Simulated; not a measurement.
## Bilayer P: surface electronic structure

Wanted: the bands by layer, the work function or ionisation potential, and valence spectra of bilayer P.

Program: an electronic-structure code. Level of theory: DFT, PBE, plane-wave PAW, default files, scalar-relativistic. Results are calculated unless marked as measured.

Most raw output is cut from this account.

## 1. Set-up

Symmetry: Cmce, No. 64, orthorhombic system. The conventional cell has a = 3.316 Å, b = 10.484 Å, c = 4.379 Å, α = 90.00°, β = 90.00°, γ = 90.00°. Nearest to P lie 3 P at 2.22 to 2.24 Å.

## 2. The crystal that the slab is cut from

The crystal itself, as given and without relaxation, is the reference for what the surface changes.

input.yaml reads:

```yaml
crystal:
  lattice:
    - [1.6582, -5.242, 0.0]
    - [1.6582, 5.242, 0.0]
    - [0.0, 0.0, 4.3793]
  atoms:
    - { symbol: P, position: [0.39838, 0.60162, 0.41932] }
    - { symbol: P, position: [0.10162, 0.89838, 0.91932] }
    - { symbol: P, position: [0.60162, 0.39838, 0.58068] }
    - { symbol: P, position: [0.89838, 0.10162, 0.08068] }
kpoints:
  mp_grid: { grid: [8, 8, 6] }
scf:
  occupations: { method: fermi_dirac, width: 0.02 }
  n_extra_bands: 12
hamiltonian:
  xc: pbe
  pseudopotentials: { kind: paw }
output:
  forces: true
  stress: true
  efg: { contact_densities: true }
  dos:
    projected: true
    de: 0.05
    e_range: [-30, 12]
    nscf_kmesh: { grid: [12, 12, 10] }
```

On the command line:

```console
dft run input.yaml --threads 2 --pin off --max-ram 4096MiB --backend cpu --events-out ev --progress --plain --runs-dir out
```

It took 12 s on 2 threads of Arm Neoverse V1, shared host; peak memory 0.45 GiB.

Numbers from this step:

```
free energy                                    : -3022.6541 eV
Fermi energy                                   : 7.740 eV
gap by band count                              : 0.1562 eV
symmetry operations                            : 8
pressure                                       : 2.113 GPa
zero of energy                                 : Fermi level
share of occupied states in no projected shell : 0.0157 of the occupied states in the window
DOS at the Fermi level                         : 0.0249 states/eV/cell
```

This run's widths, added to any smearing of the DOS itself: Gaussian 0.45 eV, Lorentzian 0.2 eV. The intensity by binding energy, zero at the Fermi level; values in % of the maximum within 13 eV:

```tsv
binding energy (eV)	21.2 eV	100 eV	600 eV	1486.7 eV	9251.7 eV
-1	1.09	1.16	1.02	0.707	0.478
0	3.78	3.94	3.39	2.27	1.46
1	33.5	34.6	29.6	19.7	12.5
2	92.3	96.7	84.2	57.2	37.7
3	77.6	77.6	63.7	39.7	22.3
4	97.1	97.4	80.4	50.4	28.7
5	67.2	70.8	62.1	42.6	28.5
6	89.6	88.6	71.7	43.6	23.3
7	32.8	36.4	33.6	24.8	18.3
8	16.4	25.4	30.4	28.5	27.2
9	21.1	36.2	45.7	44.6	43.8
10	39.3	73.0	95.9	96.0	96.0
11	12.8	26.8	35.7	36.0	36.3
12	-	23.4	32.8	34.0	35.0
13	-	62.2	89.2	93.9	97.4
14	-	45.3	64.4	67.5	69.8
15	-	36.9	53.5	56.6	58.9
16	-	10.5	15.8	17.1	18.0
17	-	1.10	1.53	1.59	1.63
```

The spectra weight each projected shell by its atomic cross section (Dirac–Hartree–Slater) and angular factor, for linear light with the analyser at 0° from the polarisation. Broadening, on top of any smearing of the DOS itself: a Gaussian of 0.45 eV and a Lorentzian of 0.2 eV plus 0 times the binding energy (full widths), Fermi edge at 300 K. Curves are cut 10 eV under the photon energy, above any shell that the free atom's threshold puts out of reach, or at the lower edge of the window: 11.2 eV at 21.2 eV, 17.4 eV at 100 eV, 17.4 eV at 600 eV, 17.4 eV at 1486.7 eV and 17.4 eV at 9251.7 eV. Dipole terms alone, which is rough above 3 keV; no background, satellites or final-state effects.

Share of each shell in the spectrum's area (%), by photon energy:

```tsv
shell	21.2 eV	100 eV	600 eV	1486.7 eV	9251.7 eV
P 3s	5.9	36.1	57.4	77.1	96.6
P 3p	94.1	63.9	42.6	22.9	3.4
```

Cross sections used, in Mb an electron:

```tsv
shell	21.2 eV	100 eV	600 eV	1486.7 eV	9251.7 eV
P 3s	0.075	0.097	0.0049	7.5e-4	7.2e-6
P 3p	0.40	0.10	0.0022	1.6e-4	2.9e-7
```

The DOS rests on a finite mesh, so a small value at the Fermi level is uncertain. At the Fermi level the DOS is 0.02 states/eV a cell, a small value.

## 3. Relaxation

System of this step: P. The cell holds 8 atoms: 8 P. Cell: a = 4.379 Å, b = 3.316 Å, c = 22.373 Å, α = 90.0°, β = 90.0°, γ = 90.0°. It derives from P. How the cell was made: sheets cut from a layered crystal; 2 sheets. Regions: L1, 2 atoms (2 P); L2, 2 atoms (2 P); L3, 2 atoms (2 P); rest, 2 atoms (2 P). Vacuum lies along c.

The cut or typed positions aren't at rest, and spectra shift with geometry, so the relaxation comes first. A dispersion term is on, which sets the spacing of the sheets.

input.yaml reads:

```yaml
crystal:
  lattice:
    - [4.3793, 0.0, 0.0]
    - [0.0, 3.3164, 0.0]
    - [0.0, 0.0, 22.37276816]
  atoms:
    - { symbol: P, position: [0.41932, 0.5, 0.664771031] }
    - { symbol: P, position: [0.08068, 0.0, 0.664771031] }
    - { symbol: P, position: [0.91932, 0.0, 0.569531669] }
    - { symbol: P, position: [0.58068, 0.5, 0.569531669] }
    - { symbol: P, position: [0.41932, 0.0, 0.430468331] }
    - { symbol: P, position: [0.08068, 0.5, 0.430468331] }
    - { symbol: P, position: [0.91932, 0.5, 0.335228969] }
    - { symbol: P, position: [0.58068, 0.0, 0.335228969] }
kpoints:
  mp_grid: { grid: [6, 6, 1] }
scf:
  occupations: { method: fermi_dirac, width: 0.02 }
  n_extra_bands: 8
hamiltonian:
  xc: pbe
  pseudopotentials: { kind: paw }
  dispersion: d3bj
output:
  forces: true
  write_potential: true
  volumetric_format: []
relax:
  f_tol: 0.03
  max_steps: 45
```

Elapsed: 24 s, on 2 threads; peak memory 0.54 GiB; 47 s of CPU time.

The steps of the relaxation:

```tsv
step	energy less that of the first step (eV)	largest force component (eV/Å)
1	0.0000	0.0704
2	0.0236	0.1103
3	-0.0101	0.0417
4	-0.0082	0.1059
5	-0.0107	0.0083
```

Relaxation steps 2, 4 were tried and not accepted.

The run keeps the 8 symmetry operations that it works with, so distortions that break them were not tested.

The atoms that moved most (Å):

```tsv
atom	dx	dy	dz	length
P6	-0.003	0.000	0.088	0.088
P5	0.003	0.000	0.088	0.088
P4	-0.003	0.000	-0.088	0.088
P3	0.003	0.000	-0.088	0.088
P1	0.000	0.000	-0.085	0.085
P2	0.000	0.000	-0.085	0.085
P7	0.000	0.000	0.085	0.085
P8	0.000	0.000	0.085	0.085
```

This step gave:

```
free energy               : -6047.7251 eV
energy at zero smearing   : -6047.7250 eV
Fermi energy              : 1.308 eV
gap by band count         : 0.2074 eV
work function, upper face : 4.351 eV
work function, lower face : 4.351 eV
```

The relaxation ends 1.3 meV an atom lower, with a largest force component of 0.0083 eV/Å.

## 4. Layer-resolved bands, DOS and potential

This is the main run. States are solved along the surface zone's path and weighed by where they lie along the normal, since photoemission sees the top layers.

input.yaml reads:

```yaml
crystal:
  lattice:
    - [4.3793, 0.0, 0.0]
    - [0.0, 3.3164, 0.0]
    - [0.0, 0.0, 22.37276816]
  atoms:
    - { symbol: P, position: [0.4193291259, 0.5, 0.6609755548] }
    - { symbol: P, position: [0.0806708741, 0.0, 0.6609755548] }
    - { symbol: P, position: [0.9199476442, 0.0, 0.5656110024] }
    - { symbol: P, position: [0.5800523558, 0.5, 0.5656110024] }
    - { symbol: P, position: [0.4199476442, 0.0, 0.4343889976] }
    - { symbol: P, position: [0.0800523558, 0.5, 0.4343889976] }
    - { symbol: P, position: [0.9193291259, 0.5, 0.3390244452] }
    - { symbol: P, position: [0.5806708741, 0.0, 0.3390244452] }
kpoints:
  mp_grid: { grid: [6, 8, 1] }
scf:
  occupations: { method: fermi_dirac, width: 0.02 }
  n_extra_bands: 8
hamiltonian:
  xc: pbe
  pseudopotentials: { kind: paw }
output:
  forces: true
  write_potential: true
  volumetric_format: []
  efg: { contact_densities: true }
  dos:
    projected: true
    de: 0.05
    e_range: [-30, 12]
    method: { smearing: { sigma: 0.12, scheme: gaussian } }
  eigenstates:
    kpoints:
      - [0.5, 0.0, 0.0]
      - [0.45, 0.0, 0.0]
      - [0.4, 0.0, 0.0]
      - [0.35, 0.0, 0.0]
      - [0.3, 0.0, 0.0]
      - [0.25, 0.0, 0.0]
      # [... 40 more points ...]
      - [0.5, 0.07142857, 0.0]
      - [0.5, 0.03571429, 0.0]
    e_range: [-8.0, 6.0]
    unfold:
      supercell_matrix: [[1, 0, 0], [0, 1, 0], [0, 0, 1]]
      layers: { axis: 3, edges: [0.15644, 0.417614, 0.582386, 0.582832, 0.84356] }
```

Elapsed: 20 s, on 2 threads; peak memory 0.61 GiB.

This step gave:

```
free energy                                    : -6045.2414 eV
Fermi energy                                   : 1.329 eV
gap by band count                              : 0.2353 eV
share of occupied states in no projected shell : 0.0161 of the occupied states in the window
DOS at the Fermi level                         : 0.2054 states/eV/cell
work function, upper face                      : 4.331 eV
work function, lower face                      : 4.331 eV
```

A(k,E), total over k along the path and E. Zero: Fermi level.

Values in eV⁻¹, 12 rows by 16 columns, each cell a mean:
```
1.1 2.7 4.0 3.6 1.7 2.7 1.6 6.5 4.8 2.8 0.1 0.1 0.1 0.1 0.1 0.3
0.1 0.1 0.4 2.3 1.8 1.2 2.5 0.9 1.0 0.2 0.0 0.0 0.0 0.0 0.1 0.1
1.1 1.6 1.0 0.6 1.1 1.1 0.1 0.1 0.1 0.1 0.1 0.1 0.1 0.1 0.1 0.2
2.7 1.6 2.1 1.0 1.0 1.8 1.6 0.1 0.1 0.3 0.3 0.3 0.7 1.4 4.4 4.9
1.8 1.2 3.4 2.5 1.4 1.7 2.4 2.2 2.6 4.5 4.9 4.5 2.3 2.8 0.9 0.4
4.5 3.8 1.6 2.7 2.9 1.4 2.4 4.1 3.0 0.6 0.2 0.2 1.9 2.4 2.6 3.3
4.2 4.7 1.0 0.3 1.0 2.1 2.2 3.9 4.9 1.0 0.1 0.1 1.4 1.8 0.4 4.2
1.5 1.8 3.7 2.9 1.2 1.4 1.9 0.3 0.5 3.7 1.1 0.5 3.0 2.1 4.5 2.4
0.6 1.1 2.9 4.4 5.2 1.9 1.1 3.1 3.2 1.0 3.9 3.9 1.3 0.2 2.7 0.1
0.0 0.2 0.4 1.5 2.5 4.3 3.9 2.3 2.3 5.0 5.4 4.9 1.2 2.7 0.6 0.0
0.0 0.0 1.2 1.7 1.4 2.3 0.2 0.1 0.1 0.2 0.3 1.1 3.5 2.4 0.0 0.0
0.0 0.7 1.4 0.2 0.1 0.4 0.9 0.0 0.0 0.0 0.1 0.1 0.1 0.1 0.0 0.0
```
Columns: k along the path (Å⁻¹) from 0 to 3.33; rows upwards: E (eV) from -7.7 to 1.15.

A(k,E), top over k along the path and E. Zero: Fermi level.

Values in eV⁻¹, 12 rows by 16 columns, each cell a mean:
```
0.31 0.84 1.28 1.14 0.52 0.84 0.52 2.03 1.50 0.94 0.04 0.03 0.02 0.02 0.03 0.09
0.03 0.04 0.14 0.72 0.58 0.38 0.77 0.26 0.31 0.07 0.02 0.01 0.01 0.01 0.02 0.03
0.35 0.49 0.32 0.19 0.33 0.33 0.04 0.03 0.03 0.02 0.02 0.02 0.02 0.02 0.05 0.06
0.93 0.48 0.62 0.33 0.34 0.58 0.50 0.04 0.04 0.09 0.10 0.08 0.21 0.44 1.40 1.65
0.63 0.39 1.02 0.69 0.37 0.48 0.71 0.67 0.79 1.38 1.48 1.36 0.70 0.87 0.29 0.13
1.48 1.21 0.50 0.83 0.88 0.44 0.80 1.37 1.04 0.19 0.07 0.07 0.58 0.77 0.87 1.13
1.33 1.56 0.32 0.09 0.29 0.60 0.69 1.20 1.46 0.32 0.03 0.02 0.44 0.58 0.14 1.33
0.47 0.59 1.23 0.93 0.42 0.52 0.63 0.10 0.15 1.18 0.36 0.18 0.94 0.66 1.42 0.74
0.18 0.33 0.92 1.38 1.67 0.63 0.36 1.03 1.07 0.31 1.30 1.26 0.39 0.05 0.83 0.04
0.01 0.06 0.12 0.48 0.75 1.37 1.31 0.79 0.81 1.62 1.63 1.50 0.42 0.91 0.18 0.01
0.01 0.02 0.37 0.54 0.45 0.68 0.06 0.02 0.02 0.06 0.10 0.32 1.09 0.70 0.01 0.01
0.00 0.22 0.45 0.06 0.03 0.12 0.25 0.01 0.01 0.01 0.02 0.02 0.04 0.02 0.01 0.00
```
Columns: k along the path (Å⁻¹) from 0 to 3.33; rows upwards: E (eV) from -7.7 to 1.15.

A(k,E), middle over k along the path and E. Zero: Fermi level.

Values in eV⁻¹, 12 rows by 16 columns, each cell a mean:
```
0.51 1.06 1.45 1.36 0.70 0.96 0.59 2.45 1.76 0.90 0.04 0.03 0.03 0.02 0.03 0.14
0.04 0.05 0.17 0.84 0.66 0.48 0.95 0.35 0.35 0.07 0.02 0.02 0.01 0.02 0.02 0.03
0.38 0.65 0.36 0.21 0.40 0.43 0.05 0.03 0.03 0.03 0.02 0.02 0.02 0.02 0.05 0.06
0.86 0.62 0.89 0.36 0.36 0.66 0.59 0.04 0.04 0.11 0.12 0.11 0.26 0.56 1.54 1.55
0.53 0.41 1.33 1.11 0.63 0.72 0.93 0.83 1.02 1.74 1.90 1.75 0.88 1.04 0.32 0.11
1.49 1.32 0.63 1.01 1.09 0.49 0.82 1.36 0.92 0.23 0.09 0.09 0.73 0.86 0.85 1.08
1.54 1.60 0.32 0.10 0.40 0.86 0.84 1.54 1.93 0.39 0.03 0.03 0.47 0.65 0.15 1.49
0.60 0.59 1.23 1.01 0.39 0.40 0.65 0.13 0.18 1.37 0.40 0.18 1.08 0.78 1.62 0.94
0.24 0.47 1.10 1.58 1.82 0.66 0.39 0.99 1.02 0.35 1.33 1.33 0.52 0.05 1.01 0.05
0.02 0.08 0.19 0.56 1.02 1.52 1.26 0.71 0.69 1.69 2.12 1.90 0.40 0.91 0.24 0.01
0.01 0.02 0.43 0.62 0.51 0.92 0.07 0.02 0.02 0.06 0.12 0.47 1.36 0.97 0.02 0.01
0.00 0.24 0.54 0.06 0.04 0.18 0.36 0.01 0.01 0.01 0.02 0.02 0.06 0.03 0.01 0.00
```
Columns: k along the path (Å⁻¹) from 0 to 3.33; rows upwards: E (eV) from -7.7 to 1.15.

Peaks of A(k,E) at the labelled points: for each region the eleven nearest the zero at most, each over 6 % of that point's highest, and the highest may be left out; weight and spread sum the levels within three half widths or 0.3 eV, so near peaks share levels. Peaks of the spectral function, the first 40 of 69 rows:

```tsv
point	weight on	E (eV)	A (1/eV)	weight near the peak	rms spread of levels (eV)
X	total	-4.44	12.39	2	0
X	total	-3.26	21.79	6	0.067
X	total	-3.14	16.26	6	0.067
X	total	-1.66	12.75	4	0.136
X	total	-1.4	13.17	4	0.136
X	top	-4.44	3.779	0.61	0
X	top	-3.24	7.411	1.943	0.062
X	top	-3.14	5.613	1.943	0.062
X	top	-1.66	4.721	1.383	0.136
X	top	-1.4	4.222	1.383	0.136
X	middle	-4.44	4.815	0.778	0
X	middle	-3.3	8.84	2.1	0.071
X	middle	-3.14	5.01	2.1	0.071
X	middle	-1.66	3.272	1.223	0.134
X	middle	-1.4	4.684	1.223	0.134
Γ	total	-2.58	7.117	3	0.177
Γ	total	-2.38	8.029	3	0.129
Γ	total	-2.28	7.983	2	0.049
Γ	total	-1.14	6.326	1	0
Γ	total	-0.12	6.725	2	0.118
Γ	total	0.12	6.788	2	0.118
Γ	total	0.68	10.04	3	0.135
Γ	total	0.96	6.812	2	0.127
Γ	top	-2.58	2.172	0.908	0.176
Γ	top	-2.38	2.237	0.849	0.13
Γ	top	-2.28	2.132	0.542	0.049
Γ	top	-1.14	2.088	0.33	0
Γ	top	-0.12	2.101	0.633	0.118
Γ	top	0.12	2.174	0.633	0.118
Γ	top	0.68	2.968	0.947	0.137
Γ	top	0.96	2.446	0.679	0.127
Γ	middle	-2.58	2.757	1.176	0.177
Γ	middle	-2.38	3.532	1.295	0.126
Γ	middle	-2.28	3.702	0.911	0.049
Γ	middle	-1.14	2.144	0.338	0
Γ	middle	-0.12	2.519	0.73	0.118
Γ	middle	0.12	2.415	0.73	0.118
Γ	middle	0.66	4.186	1.097	0.125
Γ	middle	0.96	1.904	0.636	0.125
Y	total	-5.46	14.48	4	0.064
```

The DOS has structure finer than the step of the table below, so its rows give means over 0.5 eV, whole bins alone (the curve runs from -17.7 to 0.925 eV). Peaks (eV: height): total -5.67: 6.03, -5.38: 5.79, -4.08: 8.02, -3.17: 4.90, -2.38: 5.55, -1.88: 7.46, 0.72: 5.16; P 3p -6.28: 3.82, -5.78: 5.38, -5.38: 4.75, -4.08: 6.94, -3.17: 4.29, -2.38: 4.57, -1.88: 6.21; P 3s -15.07: 1.83, -14.47: 1.73, -13.68: 2.17, -13.07: 3.20, -12.57: 2.42, -10.38: 2.94, -9.78: 2.71.

DOS against E, zero at the Fermi level; means over each step; values in states/eV/cell:

```tsv
E (eV)	total	P 3p	P 3s
-16.5	4.6e-5	0	4.2e-5
-16.0	0.282	0.0377	0.243
-15.5	1.39	0.270	1.12
-15.0	1.79	0.457	1.33
-14.5	1.73	0.481	1.24
-14.0	2.01	0.588	1.41
-13.5	1.96	0.526	1.42
-13.0	3.35	0.927	2.41
-12.5	2.37	0.614	1.74
-12.0	0.835	0.244	0.587
-11.5	0.669	0.234	0.431
-11.0	0.640	0.243	0.391
-10.5	2.59	1.02	1.54
-10.0	3.46	1.35	2.08
-9.5	2.29	0.948	1.32
-9.0	1.76	0.743	0.999
-8.5	1.47	0.688	0.766
-8.0	0.886	0.443	0.432
-7.5	0.586	0.293	0.286
-7.0	1.98	1.44	0.512
-6.5	2.94	2.65	0.235
-6.0	3.96	3.62	0.273
-5.5	5.17	4.37	0.711
-5.0	3.35	2.77	0.524
-4.5	3.11	2.62	0.428
-4.0	6.06	5.26	0.676
-3.5	4.15	3.72	0.330
-3.0	3.63	3.15	0.389
-2.5	4.59	3.83	0.608
-2.0	5.41	4.49	0.781
-1.5	3.46	2.88	0.480
-1.0	1.72	1.45	0.210
-0.5	0.262	0.222	0.0314
0.0	0.445	0.364	0.0506
0.5	2.34	1.68	0.372
```

This run's widths, added to any smearing of the DOS itself: Gaussian 0.2 eV, Lorentzian 0.05 eV plus 0.08 an eV of depth. The intensity by binding energy, zero at the Fermi level; values in % of the maximum within 13 eV:

```tsv
binding energy (eV)	21.2 eV	60 eV	1486.7 eV	8047.8 eV
-1	1.34	1.51	1.78	1.37
0	4.62	4.71	4.80	3.19
1	36.1	35.5	34.4	21.6
2	94.5	94.7	94.7	62.0
3	69.5	68.1	62.8	37.3
4	94.9	92.4	86.1	51.4
5	65.3	65.9	67.1	44.7
6	68.7	66.2	60.6	35.0
7	32.5	36.1	44.8	35.7
8	16.0	23.2	39.9	38.6
9	20.0	33.6	64.8	66.1
10	25.8	47.0	95.6	99.3
11	9.80	24.8	51.6	54.1
12	-	25.9	58.0	62.2
13	-	40.2	92.5	100
14	-	33.3	76.5	82.8
15	-	24.9	58.6	63.7
16	-	12.2	29.3	32.1
17	-	4.42	10.3	11.1
```

Maxima picked by a test of local sharpness, so broad peaks and shoulders can be missing; peaks within 0.45 eV of a curve's cut are left out. Valence peaks, by row:

```tsv
photon energy (eV)	binding energy (eV)	height (% of the maximum within 13 eV)	main shell	its share (%)
21.2	9.9	26.17	P 3p	79
21.2	5.65	79.01	P 3p	97.38
21.2	4	95.5	P 3p	97.58
21.2	2.4	83.46	P 3p	96.97
21.2	1.9	100	P 3p	96.88
21.2	0.3	8.673	P 3p	97.36
60	13	40.28	P 3s	72.42
60	9.9	47.29	P 3s	60.41
60	5.6	77.72	P 3p	85.98
60	4.8	66.18	P 3p	83.7
60	4	92.97	P 3p	87.79
60	2.4	83.9	P 3p	85.07
60	1.9	100	P 3p	84.86
60	0.3	8.621	P 3p	86.05
1487	13	92.59	P 3s	92.16
1487	9.95	96.09	P 3s	87.28
1487	5.5	76.36	P 3p	56.57
1487	4.8	67.83	P 3p	53.11
1487	4.05	87.01	P 3p	60.78
1487	3.2	66.87	P 3p	63.39
1487	2.4	82.4	P 3p	55.84
1487	1.9	100	P 3p	55.14
1487	0.3	8.452	P 3p	57.18
8048	13	100.2	P 3s	98.22
8048	9.95	99.73	P 3s	96.99
8048	7.15	36.79	P 3s	90.05
8048	5.45	49.15	P 3s	78.67
8048	4.8	45.54	P 3s	80.56
8048	4.05	52.37	P 3s	75.18
8048	3.15	38.75	P 3s	73.58
8048	2.4	53.25	P 3s	78.77
8048	1.9	65.31	P 3s	79.25
```

From the Fermi level. The planar mean, electrostatic potential by z:

z (Å), planar mean, electrostatic potential (eV) and a bar from the least value:
```
      0.0        4.3 ##############################
      0.5        4.3 ##############################
      1.0        4.3 ##############################
      1.5        4.3 ##############################
      2.0        4.3 ##############################
      2.5        4.3 ##############################
      3.0        4.3 ##############################
      3.5        4.3 ##############################
      4.0        4.3 ##############################
      4.5        4.3 ##############################
      5.0        4.3 ##############################
      5.5        4.2 ##############################
      6.0        3.8 #############################
      6.5        1.9 ##########################
      7.0       -5.9 ###############
      7.5      -15.8 
      8.0      -11.0 #######
      8.5       -1.4 #####################
      9.0       -4.1 #################
      9.5      -14.8 ##
     10.0      -13.4 ####
     10.5       -1.8 #####################
     11.0        2.5 ###########################
     11.5        2.0 ###########################
     12.0       -4.4 #################
     12.5      -15.2 #
     13.0      -12.6 #####
     13.5       -2.2 ####################
     14.0       -2.9 ###################
     14.5      -13.7 ###
     15.0      -14.4 ##
     15.5       -2.9 ###################
     16.0        2.7 ############################
     16.5        4.0 #############################
     17.0        4.2 ##############################
     17.5        4.3 ##############################
     18.0        4.3 ##############################
     18.5        4.3 ##############################
     19.0        4.3 ##############################
     19.5        4.3 ##############################
     20.0        4.3 ##############################
     20.5        4.3 ##############################
     21.0        4.3 ##############################
     21.5        4.3 ##############################
     22.0        4.3 ##############################
```

The intensity has structure finer than the step of the table below, so its rows give means over 1 eV, whole bins alone (the curve runs from -17.7 to 1.43 eV). Peaks (eV: height): P K-beta -3.9: 100.0; P K-beta, E along x -3.8: 111; P K-beta, E along y -4.0: 96.3; P K-beta, E along z -2.0: 149; P L2,3 -13.1: 99.9, -10.0: 97.4, -2.0: 48.4.

Shapes are the site's partial DOS without matrix elements, which overweights lines from ligand s bands. The intensity by emission energy less the core level's binding energy, zero at the Fermi level; means over each step; values in % of the unpolarised maximum:

```tsv
emission energy less the core level's binding energy (eV)	P K-beta	P K-beta, E along x	P K-beta, E along y	P K-beta, E along z	P L2,3
-17	2.65	2.73	2.67	2.56	12.0
-16	5.25	5.47	5.13	5.16	33.6
-15	9.48	10.2	9.83	8.39	63.7
-14	13.2	14.3	14.9	10.5	83.9
-13	15.1	14.7	18.9	11.8	96.4
-12	13.6	11.6	18.6	10.5	65.8
-11	16.5	14.2	22.5	12.8	59.4
-10	24.1	24.4	26.5	21.4	91.7
-9	23.4	25.2	22.7	22.2	66.8
-8	24.1	25.4	22.6	24.2	39.3
-7	43.7	43.5	47.3	40.2	30.2
-6	76.9	76.5	87.0	67.2	28.9
-5	84.6	86.5	87.6	79.7	37.2
-4	96.4	105	92.9	91.1	34.9
-3	91.8	97.7	74.5	103	30.8
-2	90.8	90.7	43.6	138	43.9
-1	46.7	48.8	15.5	75.8	17.9
0	12.9	12.5	5.32	20.8	2.91
```

[end of part 1 of 2]

[Logs are printed without paths, hosts, clocks, repeated set-up lines and the standing remarks that a program may print on its own settings, such as how far it seeks lower states.]

[Hosts, paths, dates, database ids (printed as entryN), source tags and the programs' standing remarks are cut or masked in the printed files.]

[Maps of the electrostatic potential energy from the program leave out the sawtooth potential of an applied field or a dipole correction, so their vacuum need not be flat; work functions include it.]
